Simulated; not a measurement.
# Quasi-harmonic thermodynamics of BeSe (F-43m), part 2 of 3

Wanted: α(T), C_P(T) and B(T) of BeSe in the quasi-harmonic approximation.

Measurements to reproduce:
- bulk modulus 92 GPa near room temperature (given in “High-Throughput Prediction of Finite-Temperature Properties using the Quasi-Harmonic Approximation”, 2016, arXiv:1603.06924)

DFT RPBE, scalar-relativistic, plane waves, PAW.

So far. Step 2 (Probe on a coarse mesh): The start is under 7.6 GPa at this level and looks like an insulator or semiconductor on this mesh.

The database entry behind the starting cell differs from later determinations by our own check (about 1.3 % short), so it need not match the best structure at ambient conditions.

## (5) Relaxing to small residual forces and stress

The thresholds are tightened for a last relaxation ahead of the phonons, and where mesh or smearing change with them the cell follows.

Input file input.yaml:

```yaml
crystal:
  lattice:
    - [0.0, 2.6117445393, 2.6117445393]
    - [2.6117445393, 0.0, 2.6117445393]
    - [2.6117445393, 2.6117445393, 0.0]
  atoms:
    - { symbol: Be, position: [0.0, 0.0, 0.0] }
    - { symbol: Se, position: [0.25, 0.25, 0.25] }
kpoints:
  mp_grid: { grid: [8, 8, 8] }
hamiltonian:
  xc: rpbe
scf:
  occupations: { method: fixed }
output:
  forces: true
  stress: true
  eigenvalues: true
relax:
  adjacent_minimum: "off"
  f_tol: 0.001
  max_steps: 60
  cell: { stress_tol: 0.01 }
```

On the command line:

```
$ dft run input.yaml --threads 2 --pin off --max-ram 5120MiB --backend cpu --events-out ev --progress --plain --runs-dir out
```

Numbers of over 12 decimals in the logs are rounded to 6 here.

The program printed:

```text
[...]
Crystal: 2 atoms, lattice volume = 35.631 Å³
Basis set: ecut = 420 eV, 725 PW (Γ), exchange–correlation on 50×50×50 points (8 copies of the dense FFT grid, shifted against one another)
Bands: 13, of which v1, the nominal top of the filled ones, is band 9 counted from 1 (8 counted from 0)
Symmetry: 24 space group operations
[...]
k-points: 29 of 512 (time reversal used)
[...]
k-point 28: bands = [... 5 lower, -5.3275, 2.2499, 2.9371, 3.4249, 12.6747, 13.5392, 13.9562, 14.2594]
--- Relaxed structure (2 steps of the walk, 2 accepted, 1 SCFs on fresh bases) ---
[...]
cell:  # Å, volume = 35.6367 Å³
    - [0, 2.611895, 2.611895]
    - [2.611895, 0, 2.611895]
    - [2.611895, 2.611895, 0]
  atoms:
    - { symbol: Be, position: [0, 0, 0] }
    - { symbol: Se, position: [0.25, 0.25, 0.25] }
[key lines of the parts left out:]
SCF converged after 4 iterations
Free energy (F): -5570.371230 eV
Fermi energy:    6.474516 eV
P = ⅓ Tr σ = 0.0022 GPa (0.022 kbar)
```

Run time: 2.4 s. Hardware: 2 threads of Intel Xeon 6975P-C (Granite Rapids), shared host; peak memory 0.36 GiB; 3 s of CPU time.

Little changed from the start: no atom moved by 0.005 Å and no cell edge by 0.1 %.

Numbers from this step:

* pressure: 0.002219 GPa
* gap on the k-mesh: 2.844 eV

The residual pressure is 0.0022 GPa, small enough for phonons.

## (6) An input with a fault

This input was changed on purpose, to see how the program answers.

Input file input.yaml:

```yaml
crystal:
  lattice:
    - [0.0, 2.611894538, 2.611894538]
    - [2.611894538, 0.0, 2.611894538]
    - [2.611894538, 2.611894538, 0.0]
  atoms:
    - { symbol: Be, position: [0.0, 0.0, 0.0] }
    - { symbol: Se, position: [0.25, 0.25, 0.25] }
kpoints:
  mp_grid: { grid: [9, 9, 9] }
hamiltonian:
  xc: rpbe
scf:
  occupations: { method: fixed }
  max_iter: 80
output:
  eigenvalues: true
phonons:
  supercell: [2, 2, 2]
  thermal_expansion: {}
```

The program printed:

```text
Error: 3 input errors — fix all and re-run
  1. invalid value for `phonons.supercell`: axis 0: the count 2 must divide kpoints.mp_grid.grid dimension 9 — the displaced supercells solve the k-mesh folded onto them, whose points must be the deck's own; the next dimension that the batch's repeats divide is 10
  2. invalid value for `phonons.supercell`: axis 1: the count 2 must divide kpoints.mp_grid.grid dimension 9 — the displaced supercells solve the k-mesh folded onto them, whose points must be the deck's own; the next dimension that the batch's repeats divide is 10
  3. invalid value for `phonons.supercell`: axis 2: the count 2 must divide kpoints.mp_grid.grid dimension 9 — the displaced supercells solve the k-mesh folded onto them, whose points must be the deck's own; the next dimension that the batch's repeats divide is 10
```

It took 0.01 s on 2 threads; peak memory 0.05 GiB.

The input was rejected at the start.

The program's message: “Error: 3 input errors — fix all and re-run
  1. invalid value for `phonons.supercell`: axis 0: the count 2 must divide kpoints.mp_grid.grid dimension 9 — the displaced supercells solve the k-mesh fold …”

The fault put into the input: a k mesh that the supercell doesn't divide.

## (7) The quasi-harmonic study, q-mesh 2×2×2

The study relaxes the crystal at several strains, solves the phonons on some of them and minimises the free energy at each temperature (static energy, vibrations, the electrons in a metal, and PV under a set pressure); the q-mesh sets how far the force constants reach.

input.yaml, the sections that differ from step 6:

```yaml
kpoints:
  mp_grid: { grid: [8, 8, 8] }
scf:
  occupations: { method: fixed }
phonons:
  method: dfpt
  qmesh: [2, 2, 2]
  temperatures: { t_max: 800.0, t_step: 50 }
  thermal_expansion: {}
# crystal, hamiltonian, output: as in step 6
```

The program printed:

```text
Warning: phonons: the dynamical matrix that this run interpolates holds no multipole term above the dipole-dipole one, and a site of this crystal is no centre of inversion, so its interpolated transverse optical and acoustic branches and sound speeds can stay off near Gamma, and the density of states and the thermodynamics with them. What a run solves at a wave vector of phonons.qpoints, Gamma apart, where the deck admits one, is free of this, and under fd what a larger phonons.supercell samples
[...]
Crystal: 2 atoms, lattice volume = 35.637 Å³
Basis set: ecut = 487.2 eV, 893 PW (Γ), exchange–correlation on 54×54×54 points (8 copies of the dense FFT grid, shifted against one another)
Bands: 13, of which v1, the nominal top of the filled ones, is band 9 counted from 1 (8 counted from 0)
Symmetry: 24 space group operations
[...]
k-points: 29 of 512 (time reversal used)
[...]
SCF iter   1: F=—  HF=-5570.371247 eV  |F-HF|=—  |Δ(HF+E_count)|=         —  Δρ=1.66e-3  dr2=5.25e-4  ethr=1.77e-3  ⟨swp⟩=4.9  Hψ=1979  notcnv=0  defer=50
[...]
SCF iter   8: F=-5570.371608 eV  HF=-5570.371608 eV  |F-HF|=2.73e-12  |Δ(HF+E_count)|=  9.09e-13  Δρ=9.28e-8  dr2=4.14e-12  ethr=1.00e-12  ⟨swp⟩=4.7  Hψ=2155  notcnv=0
SCF 1 converged in 8 iterations: F = -5570.371608 eV  dr2 = 4.14e-12
[...]
relax step   1: F+E_penalty+E_count = -5570.37160813 eV  Δ(F+E_penalty+E_count) = +0.000e0 eV  max|allowed force component| = 1.376e-16 eV/Å  Δτ_max = 0.0000 Å  (8 SCF iters, accepted)
SCF converged after 8 iterations
Free energy (F): -5570.371608 eV
[...]
Internal energy: -5570.371608 eV  (E = F + TS)
E sigma→0 (E₀):  -5570.371608 eV
Fermi energy:    6.474479 eV
[...]
--- Stress (GPa, compression-positive) ---
        0.001724      -0.000000      -0.000000
       -0.000000       0.001724       0.000000
       -0.000000       0.000000       0.001724
  P = ⅓ Tr σ = 0.0017 GPa (0.017 kbar)
--- Band table (eV; the first three rows and the last of 29) ---
  k-point 0: bands = [... 5 lower, -7.0069, 6.4745, 6.4745, 6.4745, 10.6455, 11.5483, 11.5483, 11.5483]
  k-point 1: bands = [... 5 lower, -6.8641, 5.2325, 6.2808, 6.2808, 10.9761, 11.8760, 11.8760, 12.4851]
  k-point 2: bands = [... 5 lower, -6.4783, 3.2525, 5.8951, 5.8951, 10.9015, 12.4029, 12.4029, 14.6080]
  k-point 28: bands = [... 5 lower, -5.3276, 2.2500, 2.9371, 3.4249, 12.6746, 13.5389, 13.9559, 14.2594]
── thermal expansion: 3 new cells, 3 in all ──
thermal expansion: relaxation of cell 2
thermal expansion: relaxation of cell 3
── thermal expansion: 2 new cells, 5 in all ──
thermal expansion: relaxation of cell 4
thermal expansion: lower-state search of cell 4
thermal expansion: phonons of cell 4
thermal expansion: relaxation of cell 5
thermal expansion: phonons of cell 5
── thermal expansion: 5 new cells, 10 in all ──
thermal expansion: relaxation of cell 6
thermal expansion: relaxation of cell 7
thermal expansion: relaxation of cell 8
thermal expansion: relaxation of cell 9
thermal expansion: relaxation of cell 10
thermal expansion: phonons of cell 6
thermal expansion: phonons of cell 7
WARN: thermal expansion: narrow_supercell: the supercell is narrow for a crystal that has a band gap and may be polar, so the expansion can be far off: type phonons.supercell or phonons.qmesh [3, 3, 3] or more in a new run
--- Relaxed structure (1 steps of the walk, 1 accepted, 0 SCFs on fresh bases) ---
  F+E_penalty+E_count = -5570.37160813 eV   max|allowed force component| = 1.376e-16 eV/Å
  atoms:
    - { symbol: Be, position: [0.0, 0.0, 0.0] }
    - { symbol: Se, position: [0.25, 0.25, 0.25] }
--- Thermal expansion: 10 cells in 3 rounds, 0 GPa ---
  no lower state was reached at cell 4
  without vibrations: a 3.69381, b 3.69381, c 3.69381 Å, V 35.6375 Å³, B 70.61 GPa
  at 0 K: a 3.70520, b 3.70520, c 3.70520 Å, V 35.9683 Å³, B 69.00 GPa
  zero-point expansion: a +0.308, b +0.308, c +0.308, V +0.928 %
      T/K        a/Å        b/Å        c/Å       V/Å³ | expansion of a, b, c, V (1e-6/K)   | that of V in the mean from 25 °C | C_P, C_V (J/mol K of the cell) | B_T, B_S (GPa)
     0.00    3.70520    3.70520    3.70520    35.9683 |    0.00    0.00    0.00    0.00 |   11.00 |     0.000     0.000 |    69.00    69.00
   100.00    3.70542    3.70542    3.70542    35.9746 |    1.83    1.83    1.83    5.49 |   15.67 |    18.989    18.984 |    68.86    68.88
   200.00    3.70679    3.70679    3.70679    36.0146 |    5.51    5.51    5.51   16.52 |   20.32 |    32.971    32.890 |    68.27    68.43
   298.15    3.70926    3.70926    3.70926    36.0866 |    7.82    7.82    7.82   23.45 |       - |    40.472    40.232 |    67.43    67.84
   350.00    3.71084    3.71084    3.71084    36.1327 |    8.58    8.58    8.58   25.73 |   24.66 |    42.806    42.469 |    66.96    67.49
   450.00    3.71422    3.71422    3.71422    36.2316 |    9.56    9.56    9.56   28.68 |   26.46 |    45.659    45.126 |    66.00    66.78
   550.00    3.71790    3.71790    3.71790    36.3394 |   10.20   10.20   10.20   30.61 |   27.81 |    47.346    46.613 |    65.01    66.03
   650.00    3.72178    3.72178    3.72178    36.4535 |   10.68   10.68   10.68   32.04 |   28.89 |    48.451    47.514 |    64.01    65.27
   750.00    3.72584    3.72584    3.72584    36.5726 |   11.07   11.07   11.07   33.20 |   29.81 |    49.244    48.097 |    62.99    64.49
   800.00    3.72791    3.72791    3.72791    36.6339 |   11.24   11.24   11.24   33.73 |   30.22 |    49.567    48.313 |    62.48    64.10
  the static fit leaves 0.000 meV an atom of the energies and, of the stresses, 0.000 GPa of each cell's largest along a strain (root mean squares over the cells), whose Pulay part it has at -0.004 GPa
  vibrations' free energy: its fit passes through its cells
  the electrons' free energy at temperature is not in it: every band gap is over 0.83 eV
  free energies summed between the sampled wave vectors
  estimated error of the fitted expansion in any direction: up to 0.036e-6/K, at 800 K, with few degrees of freedom (an estimate, not a bound: it was exceeded on models of known expansion)
  by sums over the sampled wave vectors an expansion of the volume parts by up to 2.68e-6/K
  by a static energy of one degree less an expansion of the volume parts by up to 0.02e-6/K
  the FFT grids of the static calculations differ: 27 × 27 × 27, 30 × 30 × 30
  band gaps on the cells' k-points are 2.779 to 2.954 eV
  narrow_supercell: the supercell is narrow for a crystal that has a band gap and may be polar, so the expansion can be far off: type phonons.supercell or phonons.qmesh [3, 3, 3] or more in a new run
```

Elapsed: 97 s, on 2 threads; peak memory 0.65 GiB; 2.5 min of CPU time.

Numbers from this step:

```yaml
pressure: 0.001724 GPa
volume_expansion_coefficient_at_298_k: 23.45 1e-6/K
c_p_at_298_k: 20.24 J/mol-atom/K
entropy_at_298_k: 22.64 J/mol-atom/K
isothermal_bulk_modulus_at_298_k: 67.43 GPa
grueneisen_parameter_at_298_k: 0.8543
volume_at_298_k: 18.04 Å³/atom
principal_linear_expansion_coefficients_at_298_k: 7.817, 7.817, 7.817 1e-6/K
```

Strained cells of the study; zero-point energy where phonons were solved; the pressures are stresses at a fixed cutoff and can carry an offset from the finite basis. Expansion cells, by row:

```csv
cell,|a| (Å),|b| (Å),|c| (Å),V (Å³/atom),E - E_lowest (meV/atom),pressure (GPa),gap (eV),zero-point energy (meV/atom)
1,3.694,3.694,3.694,17.82,0,-0.002,2.844,-
2,3.723,3.723,3.723,18.25,2.205,-1.613,2.892,-
3,3.664,3.664,3.664,17.4,2.283,1.766,2.792,-
4,3.694,3.694,3.694,17.82,0,-0.017,2.844,58.49
5,3.712,3.712,3.712,18.09,0.892,-1.042,2.875,57.41
6,3.725,3.725,3.725,18.27,2.417,-1.685,2.894,56.7
7,3.74,3.74,3.74,18.5,5.369,-2.46,2.919,55.82
8,3.657,3.657,3.657,17.3,3.539,2.221,2.779,-
9,3.676,3.676,3.676,17.56,0.867,1.07,2.812,-
10,3.763,3.763,3.763,18.85,11.9,-3.55,2.954,-
```

Quasi-harmonic; a, b, c are the run's own cell vectors. Expansion, by row:

```
T (K)  a (Å)  b (Å)  c (Å)  alpha (deg)  beta (deg)  gamma (deg)  cell volume (Å³/cell)  alpha_a (1e-6/K)  alpha_b (1e-6/K)  alpha_c (1e-6/K)  alpha_V (1e-6/K)  C_P (J/mol-atom/K)  C_V (J/mol-atom/K)  S (J/mol-atom/K)  B_T (GPa)  B_S (GPa)  Grueneisen  extrapolation  fit error (1e-6/K)
    0  3.705  3.705  3.705           60          60           60                  35.97                 0                 0                 0                 0                   0                   0                 0         69         69           -              0                   0
   50  3.705  3.705  3.705           60          60           60                  35.97              0.41              0.41              0.41              1.23               4.086               4.086             1.705      68.98      68.98       0.225              0                   0
  100  3.705  3.705  3.705           60          60           60                  35.97              1.83              1.83              1.83              5.49               9.494               9.492             6.361      68.86      68.88       0.432              0                   0
  150  3.706  3.706  3.706           60          60           60                  35.99              3.73              3.73              3.73              11.2                13.4               13.39             10.97      68.61      68.69       0.622              0                   0
  200  3.707  3.707  3.707           60          60           60                  36.01              5.51              5.51              5.51             16.52               16.48               16.45             15.28      68.27      68.43       0.744              0                0.01
  250  3.708  3.708  3.708           60          60           60                  36.05              6.86              6.86              6.86             20.58               18.71               18.64             19.21      67.86      68.14       0.813              0                0.01
298.1  3.709  3.709  3.709           60          60           60                  36.09              7.82              7.82              7.82             23.45               20.24               20.12             22.64      67.43      67.84       0.854              0                0.01
  300  3.709  3.709  3.709           60          60           60                  36.09              7.85              7.85              7.85             23.55               20.29               20.16             22.77      67.42      67.82       0.855              0                0.01
  350  3.711  3.711  3.711           60          60           60                  36.13              8.58              8.58              8.58             25.73                21.4               21.23             25.98      66.96      67.49       0.883              0                0.01
  400  3.712  3.712  3.712           60          60           60                  36.18              9.13              9.13              9.13             27.38               22.22                  22              28.9      66.48      67.14       0.901              0                0.01
  450  3.714  3.714  3.714           60          60           60                  36.23              9.56              9.56              9.56             28.68               22.83               22.56             31.55         66      66.78       0.915              0                0.01
  500  3.716  3.716  3.716           60          60           60                  36.28              9.91              9.91              9.91             29.73                23.3               22.98             33.98      65.51      66.41       0.926              0                0.01
  550  3.718  3.718  3.718           60          60           60                  36.34              10.2              10.2              10.2             30.61               23.67               23.31             36.22      65.01      66.03       0.934              0                0.01
  600   3.72   3.72   3.72           60          60           60                   36.4             10.45             10.45             10.45             31.36               23.98               23.56             38.29      64.51      65.66       0.941              0                0.01
  650  3.722  3.722  3.722           60          60           60                  36.45             10.68             10.68             10.68             32.04               24.23               23.76             40.22      64.01      65.27       0.947              0                0.01
  700  3.724  3.724  3.724           60          60           60                  36.51             10.88             10.88             10.88             32.64               24.44               23.92             42.02       63.5      64.88       0.953              0                0.02
  750  3.726  3.726  3.726           60          60           60                  36.57             11.07             11.07             11.07              33.2               24.62               24.05             43.72      62.99      64.49       0.958              0                0.02
  800  3.728  3.728  3.728           60          60           60                  36.63             11.24             11.24             11.24             33.73               24.78               24.16             45.31      62.48       64.1       0.962              0                0.04
```

Expansion coefficient against temperature; values in 1e-6/K:

| temperature (K) | volume | principal 1 |
| --- | --- | --- |
| 0 | 0 | 0 |
| 50 | 1.23 | 0.41 |
| 100 | 5.49 | 1.83 |
| 150 | 11.2 | 3.73 |
| 200 | 16.5 | 5.51 |
| 250 | 20.6 | 6.86 |
| 298 | 23.4 | 7.82 |
| 300 | 23.6 | 7.85 |
| 350 | 25.7 | 8.58 |
| 400 | 27.4 | 9.13 |
| 450 | 28.7 | 9.56 |
| 500 | 29.7 | 9.91 |
| 550 | 30.6 | 10.2 |
| 600 | 31.4 | 10.4 |
| 650 | 32.0 | 10.7 |
| 700 | 32.6 | 10.9 |
| 750 | 33.2 | 11.1 |
| 800 | 33.7 | 11.2 |

At 298 K the volume expansion is 23.5 × 10⁻⁶/K and B_T is 67.4 GPa. The log warns that this q-mesh is too narrow, so the figure can be far off. The program raised the cutoff to 487.2 eV by itself: with no cutoff typed, the study takes about 1.16 times the default for its relaxations and scales it with the volume for the phonons.

(Continued in part 3 of 3.)

[Logs are printed without paths, hosts, clocks, repeated set-up lines and the standing remarks that a program may print on its own settings, such as how far it seeks lower states.]

[Hosts, paths, dates, database ids (printed as entryN), source tags and the programs' standing remarks are cut or masked in the printed files.]

[A step with changed settings may run another functional than the one named; its input shows which.]
